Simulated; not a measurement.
## Preparing CaC2 (C2/c) as a host crystal

Aim: the runs on the perfect crystal CaC2 (C2/c) that a defect calculation needs first.

Calculated with an electronic-structure code; plane-wave PAW DFT, LDA; relaxation of the host's cell and atoms; PAW set soft_1, in the first sound run; inputs show where later runs differ.

### Step 1. The starting structure

It takes space group C2/c (No. 15, monoclinic). Conventional cell: a = 6.596 Å, b = 4.163 Å, c = 7.384 Å, α = 90.00°, β = 107.32°, γ = 90.00°. Nearest to Ca lie 8 C at 2.57 to 2.80 Å. Nearest to C lie 1 C at 1.25 Å and 4 Ca at 2.57 to 2.80 Å. Farther neighbours are not listed.

### Step 2. Host cell relaxation

Lattice and positions are set free, within the symmetry that the program keeps.

File cell/input.yaml:

```yaml
crystal:
  lattice:
    - [3.2978278, -2.0812861, 0.0]
    - [3.2978278, 2.0812861, 0.0]
    - [-2.1979914, 0.0, 7.0493798]
  atoms:
    - { symbol: Ca, position: [0.17451595, 0.82548405, 0.75] }
    - { symbol: Ca, position: [0.82548405, 0.17451595, 0.25] }
    - { symbol: C, position: [0.4207051, 0.1396728, 0.56011691] }
    - { symbol: C, position: [0.8603272, 0.5792949, 0.93988309] }
    - { symbol: C, position: [0.1396728, 0.4207051, 0.06011691] }
    - { symbol: C, position: [0.5792949, 0.8603272, 0.43988309] }
basis:
  ecutwfc: 420
  xc_grid: 2
hamiltonian:
  xc: lda
  pseudopotentials: { kind: paw, paw: { folder: soft_1 }, xc_functional: pbe }
kpoints:
  mp_grid: { grid: [8, 8, 4] }
scf:
  occupations: { method: fixed }
  max_iter: 100
relax:
  f_tol: 0.005
  max_steps: 60
  cell: {}
output:
  forces: true
  stress: true
checkpoint:
  write: "../cell.run"
  compress: false
  write_wavefunctions: false
  write_every: 100000
```

The run is started by

```
dft run input.yaml --threads 4 --pin off --max-ram 15073MiB --backend cpu --events-out ev --progress --plain --runs-dir out
```

Numbers of over 12 decimals in the logs are rounded to 6 here.

Log:

```text
[... repeated set-up lines and file paths are left out, and long positions are rounded to six places ...]
Engine: dft, x86_64-unknown-linux-gnu
Pseudopotentials: kind: paw
Pseudopotential: Ca, paw, valence charge 10, recommended cutoff 420 eV (normal), soft_1/Ca.paw
Pseudopotential: C, paw, valence charge 4, recommended cutoff 420 eV (normal), soft_1/C.paw
Functional definition: SPW92
  exchange = slater_x
  correlation = pw_c
Crystal: 6 atoms, lattice volume = 96.770 Å³
Basis set: ecut = 420 eV, 1885 PW (Γ), exchange–correlation on 54×54×100 points (8 copies of the dense FFT grid, shifted against one another)
Bands: 24, of which v1, the nominal top of the filled ones, is band 18 counted from 1 (17 counted from 0)
Symmetry: 4 space group operations
Space group: C2/c (ITA 15), of the structure as read, at distance tolerance 4.6e-5 Å
k-points: 78 of 256
Non-local potential: Ca, projectors of the file, l = 0: 3, l = 1: 2, l = 2: 2
Non-local potential: C, projectors of the file, l = 0: 2, l = 1: 2, l = 2: 1
PAW form: soft (Blöchl's): semilocal exchange-correlation on the pseudo side does not see the compensation charge
PAW frozen core: Ca, regenerated for the run's functional, and the local potential with it (the file was generated under x = pbe(κ = 0.804, μ = 0.219515), c = pbe(β = 0.066725))
PAW frozen core: C, regenerated for the run's functional, and the local potential with it (the file was generated under x = pbe(κ = 0.804, μ = 0.219515), c = pbe(β = 0.066725))
PAW one-centre angular grid: Ca, 110 points (default); XC on 64 Gauss nodes
PAW one-centre angular grid: C, 110 points (default); XC on 64 Gauss nodes
Initial density: superposition of atomic densities (chi_scale 0.1, normalization cell, long waves kept (reshape's long-wave potential 0.00 eV rms))
Initial wavefunctions: pseudopotential atomic-orbital guess
Functional: x = slater, c = lda
SCF iter   1: F=—  HF=-4518.892789 eV  |F-HF|=—  |Δ(HF+E_count)|=         —  Δρ=8.27e-2  dr2=5.82e0  ethr=3.10e-3  ⟨swp⟩=4.1  Hψ=7652  notcnv=0  defer=245
preconditioner: auto → Resta (q_TF=auto, 2.314 Å⁻¹)  ε∞=2.9  [insulator: Δε(μ)=2.850 eV  Ē_g=15.330 eV  n_scr=22 (ndim 8)  ℏωp=21.4 eV  f_vac=0.000  ε∞_Penn≈2.9]
SCF iter   2: F=—  HF=-4516.987000 eV  |F-HF|=—  |Δ(HF+E_count)|=    1.91e0  Δρ=3.58e-2  dr2=9.20e-1  ethr=3.10e-3  ⟨swp⟩=2.0  Hψ=3604  notcnv=0  defer=189
SCF iter   3: F=—  HF=-4516.632447 eV  |F-HF|=—  |Δ(HF+E_count)|=   3.55e-1  Δρ=7.85e-3  dr2=5.25e-2  ethr=2.55e-3  ⟨swp⟩=2.3  Hψ=2847  notcnv=0  defer=192
automatic band count: iteration 3 solves 23 bands in place of 24: the levels show a gap, and the empty bands left out lie too high to hold charge; the band table lists the bands solved (type scf.n_extra_bands for more)
SCF iter   4: F=—  HF=-4516.620289 eV  |F-HF|=—  |Δ(HF+E_count)|=   1.22e-2  Δρ=1.32e-3  dr2=2.07e-3  ethr=1.46e-4  ⟨swp⟩=3.1  Hψ=3102  notcnv=0  defer=233
SCF iter   5: F=—  HF=-4516.620431 eV  |F-HF|=—  |Δ(HF+E_count)|=   1.42e-4  Δρ=3.38e-4  dr2=1.13e-4  ethr=5.76e-6  ⟨swp⟩=2.9  Hψ=3011  notcnv=0  defer=234
SCF iter   6: F=—  HF=-4516.620460 eV  |F-HF|=—  |Δ(HF+E_count)|=   2.94e-5  Δρ=4.51e-5  dr2=1.97e-6  ethr=3.14e-7  ⟨swp⟩=2.1  Hψ=2227  notcnv=0  defer=233
SCF iter   7: F=—  HF=-4516.620461 eV  |F-HF|=—  |Δ(HF+E_count)|=   7.44e-7  Δρ=7.65e-6  dr2=4.18e-8  ethr=2.78e-10  ⟨swp⟩=3.3  Hψ=7932  notcnv=0
SCF iter   8: F=-4516.620461 eV  HF=-4516.620461 eV  |F-HF|=1.41e-9  |Δ(HF+E_count)|=   1.80e-8  Δρ=1.52e-6  dr2=2.14e-9  ethr=1.16e-10  ⟨swp⟩=2.1  Hψ=6461  notcnv=0
SCF 1 converged in 8 iterations: F = -4516.620461 eV  dr2 = 2.14e-9
  greatest PAW one-centre occupation: 0.996 electrons in one spin orbital (limit 2), on the Ca atom at site 1 (counted from 0), in its partial waves of l = 0
relax step   1: F+E_penalty+E_count = -4516.62046111 eV  Δ(F+E_penalty+E_count) = +0.000e0 eV  max|allowed force component| = 6.591e-2 eV/Å  Δτ_max = 0.0000 Å  P = -4.351 GPa  Ω = 96.770 Å³  (8 SCF iters, dr2 threshold 1.00e-7 eV, accepted)
[... the SCF cycles and remarks between the steps are left out from here to the last step ...]
relax step   2: F+E_penalty+E_count = -4516.64340061 eV  Δ(F+E_penalty+E_count) = -2.294e-2 eV  max|allowed force component| = 2.001e-1 eV/Å  Δτ_max = 0.0432 Å  P = +5.039 GPa  Ω = 83.864 Å³  energy of the carried Pulay correction = +1.479e-2 eV  (6 SCF iters, dr2 threshold 6.00e-7 eV, accepted)
relax step   3: F+E_penalty+E_count = -4516.72756890 eV  Δ(F+E_penalty+E_count) = -8.417e-2 eV  max|allowed force component| = 1.798e-2 eV/Å  Δτ_max = 0.0224 Å  P = -0.525 GPa  Ω = 90.381 Å³  energy of the carried Pulay correction = +7.064e-3 eV  (6 SCF iters, dr2 threshold 6.00e-7 eV, accepted)
relax step   4: F+E_penalty+E_count = -4516.72964117 eV  Δ(F+E_penalty+E_count) = -2.072e-3 eV  max|allowed force component| = 1.650e-2 eV/Å  Δτ_max = 0.0045 Å  P = -0.067 GPa  Ω = 89.752 Å³  energy of the carried Pulay correction = +7.787e-3 eV  (4 SCF iters, dr2 threshold 6.00e-7 eV, accepted)
relax step   5: F+E_penalty+E_count = -4516.73018880 eV  Δ(F+E_penalty+E_count) = -5.476e-4 eV  max|allowed force component| = 6.194e-3 eV/Å  Δτ_max = 0.0057 Å  P = +0.108 GPa  Ω = 89.506 Å³  energy of the carried Pulay correction = +8.070e-3 eV  (5 SCF iters, dr2 threshold 3.33e-8 eV, accepted)
relax step   6: F+E_penalty+E_count = -4516.73044567 eV  Δ(F+E_penalty+E_count) = -2.569e-4 eV  max|allowed force component| = 1.927e-2 eV/Å  Δτ_max = 0.0050 Å  P = +0.084 GPa  Ω = 89.554 Å³  energy of the carried Pulay correction = +8.014e-3 eV  (5 SCF iters, dr2 threshold 1.42e-7 eV, accepted)
relax step   7: F+E_penalty+E_count = -4516.73096242 eV  Δ(F+E_penalty+E_count) = -5.167e-4 eV  max|allowed force component| = 1.779e-2 eV/Å  Δτ_max = 0.0087 Å  P = +0.039 GPa  Ω = 89.459 Å³  energy of the carried Pulay correction = +8.123e-3 eV  (5 SCF iters, dr2 threshold 1.00e-7 eV, accepted)
relax step   8: F+E_penalty+E_count = -4516.73113538 eV  Δ(F+E_penalty+E_count) = -1.730e-4 eV  max|allowed force component| = 6.346e-3 eV/Å  Δτ_max = 0.0056 Å  P = +0.002 GPa  Ω = 89.444 Å³  energy of the carried Pulay correction = +8.141e-3 eV  (5 SCF iters, dr2 threshold 1.98e-8 eV, accepted)
relax step   9: F+E_penalty+E_count = -4516.73116765 eV  Δ(F+E_penalty+E_count) = -3.227e-5 eV  max|allowed force component| = 2.098e-3 eV/Å  Δτ_max = 0.0012 Å  P = +0.002 GPa  Ω = 89.446 Å³  energy of the carried Pulay correction = +8.139e-3 eV  (5 SCF iters, dr2 threshold 2.52e-9 eV, accepted)
relax step  10: F+E_penalty+E_count = -4516.72575016 eV  Δ(F+E_penalty+E_count) = +5.417e-3 eV  max|allowed force component| = 2.362e-3 eV/Å  Δτ_max = 0.0000 Å  P = -0.096 GPa  Ω = 89.446 Å³  stress off target by 1.34e-1 GPa  SCF on the basis re-selected at this cell (its energy is not comparable with the rows above)  (5 SCF iters)
relax step  11: F+E_penalty+E_count = -4516.72610383 eV  Δ(F+E_penalty+E_count) = -3.537e-4 eV  max|allowed force component| = 1.737e-2 eV/Å  Δτ_max = 0.0040 Å  P = +0.030 GPa  Ω = 89.203 Å³  energy of the carried Pulay correction = +2.813e-4 eV  (5 SCF iters, dr2 threshold 4.46e-8 eV, accepted)
relax step  12: F+E_penalty+E_count = -4516.72604427 eV  Δ(F+E_penalty+E_count) = +5.955e-5 eV  max|allowed force component| = 9.130e-3 eV/Å  Δτ_max = 0.0020 Å  P = +0.035 GPa  Ω = 89.268 Å³  energy of the carried Pulay correction = +2.063e-4 eV  (4 SCF iters, dr2 threshold 1.89e-8 eV, accepted)
relax step  13: F+E_penalty+E_count = -4516.72603083 eV  Δ(F+E_penalty+E_count) = +1.344e-5 eV  max|allowed force component| = 9.411e-4 eV/Å  Δτ_max = 0.0013 Å  P = -0.002 GPa  Ω = 89.295 Å³  energy of the carried Pulay correction = +1.745e-4 eV  (5 SCF iters, dr2 threshold 1.03e-8 eV, accepted)
iter 1 solved again at ethr=3.09e-7 eV; its pass at ethr=3.10e-3 eV (dr2=1.11e-4 eV) is discarded
SCF iter   1: F=—  HF=-4516.725885 eV  |F-HF|=—  |Δ(HF+E_count)|=         —  Δρ=1.41e-5  dr2=1.36e-8  ethr=3.09e-7  ⟨swp⟩=3.0  Hψ=12280  notcnv=0  defer=311
eigensolver tolerance schedule: the retry pair's looser diagonalisation over-reported the residual by 8186.49 of it (diagonalisation noise at 4.44 of the residual, at the tolerance the schedule requests for it); [...]
SCF iter   2: F=—  HF=-4516.725883 eV  |F-HF|=—  |Δ(HF+E_count)|=   2.06e-6  Δρ=7.37e-6  dr2=4.05e-9  ethr=3.77e-11  ⟨swp⟩=3.5  Hψ=4367  notcnv=0  defer=293
SCF iter   3: F=—  HF=-4516.725883 eV  |F-HF|=—  |Δ(HF+E_count)|=   1.64e-8  Δρ=9.05e-7  dr2=4.64e-10  ethr=1.13e-11  ⟨swp⟩=2.0  Hψ=2516  notcnv=0  defer=293
SCF iter   4: F=-4516.725883 eV  HF=-4516.725883 eV  |F-HF|=3.18e-11  |Δ(HF+E_count)|=  1.37e-10  Δρ=3.34e-7  dr2=4.63e-11  ethr=1.00e-12  ⟨swp⟩=3.0  Hψ=7137  notcnv=0
SCF 14 converged in 4 iterations: F = -4516.725883 eV  dr2 = 4.63e-11
relax step  14: F+E_penalty+E_count = -4516.72588271 eV  Δ(F+E_penalty+E_count) = +1.481e-4 eV  max|allowed force component| = 8.734e-4 eV/Å  Δτ_max = 0.0000 Å  P = -0.003 GPa  Ω = 89.295 Å³  stress off target by 1.15e-2 GPa  SCF on the basis re-selected at this cell (its energy is not comparable with the rows above)  (4 SCF iters)
basis re-selected at this cell: Δ(F+E_penalty+E_count) = +1.481e-4 eV, ΔP = -0.002 GPa vs the last step (what re-selecting the basis moved, of the pressure what is left beyond the Pulay correction that the steps carried, after the strain that the cell walked [...]
SCF converged after 4 iterations
Free energy (F): -4516.725883 eV
Harris-Foulkes:  -4516.725883 eV  (|F-HF|=3.18e-11)
Internal energy: -4516.725883 eV  (E = F + TS)
E sigma→0 (E₀):  -4516.725883 eV
Fermi energy:    4.825141 eV
--- Per-component energies (eV) ---
  E_band       = -281.846396
  E_kinetic    = 846.488757
  E_local      = -1841.063648  (includes V_loc(G=0)·N_el)
  E_nonlocal   = 290.302485
  E_hartree    = 572.556528
  E_xc         = -436.002002
  E_vxc        = -542.596559  (∫ρ·V_xc dr)
  E_paw        = -2015.326359  (= ΣΔE_a)
  E_vpaw       = -180.090373  (= ΣTr[D̂ρ^β])
  E_aug_tail   = 0.000054  (compensation charges beyond the density's cutoff)
  E_ewald      = -1934.499359
  E_core_change = 0.817662  (= ΣΔE_core)
  E_smearing   = -0.000000  (= −TS)
  E_closure    = 0.000000  (closes the sum)
  Σ components = -4516.725883   (vs F -4516.725883, Δ=0.00e0)
--- Forces (eV/Å), atoms counted from 1 ---
  atom   1  Ca    -0.00000000     0.00010366     0.00000000
  atom   2  Ca     0.00000000    -0.00010366     0.00000000
  atom   3  C     -0.00004631    -0.00087339    -0.00041639
  atom   4  C      0.00004631    -0.00087339     0.00041639
  atom   5  C     -0.00004631     0.00087339    -0.00041639
  atom   6  C      0.00004631     0.00087339     0.00041639
  max |Σ_I F_I| component: 0.00e0 eV/Å
--- Stress (GPa, compression-positive) ---
        0.001375       0.000000       0.002785
        0.000000      -0.011457      -0.000000
        0.002786      -0.000000      -0.000269
  P = ⅓ Tr σ = -0.0035 GPa (-0.035 kbar)
--- Relaxed structure (12 steps of the walk, 12 accepted, 2 SCFs on fresh bases) ---
  F+E_penalty+E_count = -4516.72588271 eV   max|allowed force component| = 8.734e-4 eV/Å   (the final SCF, on the basis selected at the relaxed cell)
  cell:  # Å, volume = 89.2949 Å³
    - [3.210799, -2.002962, 0.048557]
    - [3.210799, 2.002962, 0.048557]
    - [-2.036192, 4.9722288575326626e-17, 6.911629]
  atoms:
    - { symbol: Ca, position: [0.167235, 0.832765, 0.750000] }
    - { symbol: Ca, position: [0.832765, 0.167235, 0.250000] }
    - { symbol: C, position: [0.425888, 0.147022, 0.561214] }
    - { symbol: C, position: [0.852978, 0.574112, 0.938786] }
    - { symbol: C, position: [0.147022, 0.425888, 0.061214] }
    - { symbol: C, position: [0.574112, 0.852978, 0.438786] }
```

Run time: 38 s. Hardware: 4 threads of Intel Xeon Platinum 8259CL at 2.50GHz (Skylake/Cascade Lake), shared host; peak memory 0.55 GiB; 2.1 min of CPU time.

The steps of the relaxation:

| step | energy less that of the first step (eV) | largest force component (eV/Å) | pressure (GPa) | volume (Å³) |
| --- | --- | --- | --- | --- |
| 1 | 0.0000 | 0.0659 | -4.35 | 96.77 |
| 2 | -0.0229 | 0.2001 | 5.04 | 83.86 |
| 3 | -0.1071 | 0.0180 | -0.52 | 90.38 |
| 4 | -0.1092 | 0.0165 | -0.07 | 89.75 |
| 5 | -0.1097 | 0.0062 | 0.11 | 89.51 |
| 6 | -0.1100 | 0.0193 | 0.08 | 89.55 |
| 7 | -0.1105 | 0.0178 | 0.04 | 89.46 |
| 8 | -0.1107 | 0.0063 | 0.00 | 89.44 |
| 9 | -0.1107 | 0.0021 | 0.00 | 89.45 |
| 10 | -0.1053 | 0.0024 | -0.10 | 89.45 |
| 11 | -0.1056 | 0.0174 | 0.03 | 89.20 |
| 12 | -0.1056 | 0.0091 | 0.04 | 89.27 |
| 13 | -0.1056 | 0.0009 | 0.00 | 89.29 |
| 14* | -0.1054 | 0.0009 | 0.00 | 89.29 |

Relaxation steps marked * repeat the geometry before them on a plane-wave basis chosen anew for their cell, so energy and pressure can jump there. The log counts 2 steps on a newly chosen plane-wave basis, not all of them marked here; energy and pressure can jump at such steps.

The run keeps the 4 symmetry operations that it works with, so distortions that break them were not tested.

| cell as run | before | after | change |
| --- | --- | --- | --- |
| a (Å) | 3.900 | 3.785 | -2.9 % |
| b (Å) | 3.900 | 3.785 | -2.9 % |
| c (Å) | 7.384 | 7.205 | -2.4 % |
| α (°) | 104.58 | 103.15 | -1.4 % |
| β (°) | 104.58 | 103.15 | -1.4 % |
| γ (°) | 64.51 | 63.91 | -0.9 % |
| volume (Å³/atom) | 16.13 | 14.88 | -7.7 % |

The atoms that moved most (Å, as changes of fractional coordinates times the final cell):

| atom | dx | dy | dz | length |
| --- | --- | --- | --- | --- |
| C5 | 0.038 | -0.004 | 0.008 | 0.039 |
| C4 | -0.038 | 0.004 | -0.008 | 0.039 |
| C3 | 0.038 | 0.004 | 0.008 | 0.039 |
| C6 | -0.038 | -0.004 | -0.008 | 0.039 |
| Ca2 | 0.000 | -0.029 | 0.000 | 0.029 |
| Ca1 | 0.000 | 0.029 | 0.000 | 0.029 |

Final coordinates:

```xyz
6
Lattice="3.2108 -2.0030 0.0486 3.2108 2.0030 0.0486 -2.0362 0.0000 6.9116" Properties=species:S:1:pos:R:3 pbc="T T T"
Ca    1.6837    1.3330    5.2323
Ca    2.7018   -1.3330    1.7765
C     0.6968   -0.5586    3.9067
C     2.6706   -0.5586    6.5578
C     1.7149    0.5586    0.4509
C     3.6886    0.5586    3.1020
```

Numbers from this step:

```yaml
pressure: -0.003450 GPa
```

The relaxation ends with a largest force component of 8.7e-4 eV/Å and a pressure of 0.00 GPa.

### Step 3. Primitive cell on a dense mesh

A dense mesh gives the host's converged energy, against which the supercell's sampling is tested.

This step: plane-wave PAW DFT, LDA; single point of the host's primitive cell on a dense mesh; PAW set soft_1.

File dense/input.yaml:

```yaml
crystal:
  lattice:
    - [3.2107992501, -2.0029615934, 0.0485570439]
    - [3.2107992501, 2.0029615934, 0.0485570439]
    - [-2.0361924581, 0.0, 6.9116293542]
  atoms:
    - { symbol: Ca, position: [0.1672347715, 0.8327652285, 0.75] }
    - { symbol: Ca, position: [0.8327652285, 0.1672347715, 0.25] }
    - { symbol: C, position: [0.4258877751, 0.147021684, 0.5612144134] }
    - { symbol: C, position: [0.852978316, 0.5741122249, 0.9387855866] }
    - { symbol: C, position: [0.147021684, 0.4258877751, 0.0612144134] }
    - { symbol: C, position: [0.5741122249, 0.852978316, 0.4387855866] }
basis:
  ecutwfc: 420
  xc_grid: 2
hamiltonian:
  xc: lda
  pseudopotentials: { kind: paw, paw: { folder: soft_1 }, xc_functional: pbe }
kpoints:
  mp_grid: { grid: [8, 8, 4] }
scf:
  occupations: { method: fermi_dirac, width: 0.01 }
  max_iter: 80
```

Log:

```text
[...]
Crystal: 6 atoms, lattice volume = 89.295 Å³
Basis set: ecut = 420 eV, 1763 PW (Γ), exchange–correlation on 54×54×100 points (8 copies of the dense FFT grid, shifted against one another)
Bands: 24, of which v1, the nominal top of the filled ones, is band 18 counted from 1 (17 counted from 0)
Symmetry: 4 space group operations
[...]
k-points: 78 of 256
[...]
SCF iter   1: F=—  HF=-4519.032722 eV  |F-HF|=—  |Δ(HF+E_count)|=         —  Δρ=8.67e-2  dr2=5.80e0  ethr=3.10e-3  ⟨swp⟩=8.7  Hψ=10893  notcnv=0
[...]
SCF iter   8: F=-4516.725883 eV  HF=-4516.725883 eV  |F-HF|=9.90e-10  |Δ(HF+E_count)|=   1.87e-8  Δρ=1.41e-6  dr2=1.28e-9  ethr=8.42e-11  ⟨swp⟩=1.0  Hψ=5087  notcnv=0
SCF 1 converged in 8 iterations: F = -4516.725883 eV  dr2 = 1.28e-9
[...]
SCF converged after 8 iterations
Free energy (F): -4516.725883 eV
[...]
Internal energy: -4516.725883 eV  (E = F + TS)
E sigma→0 (E₀):  -4516.725883 eV
Fermi energy:    5.647131 eV
[...]
```

Wall time 3.1 s (4 threads); peak memory 0.47 GiB; 11 s of CPU time.

[end of part 1 of 3]

[Logs are printed without paths, hosts, clocks, repeated set-up lines and the standing remarks that a program may print on its own settings, such as how far it seeks lower states.]

[Hosts, paths, dates, database ids (printed as entryN), source tags and the programs' standing remarks are cut or masked in the printed files.]

[Runs of the host that timed out are not shown.]

[For some hosts the program warned that the k-mesh of the response run may be too coarse for force constants and the static dielectric constant; such warnings are not always shown.]
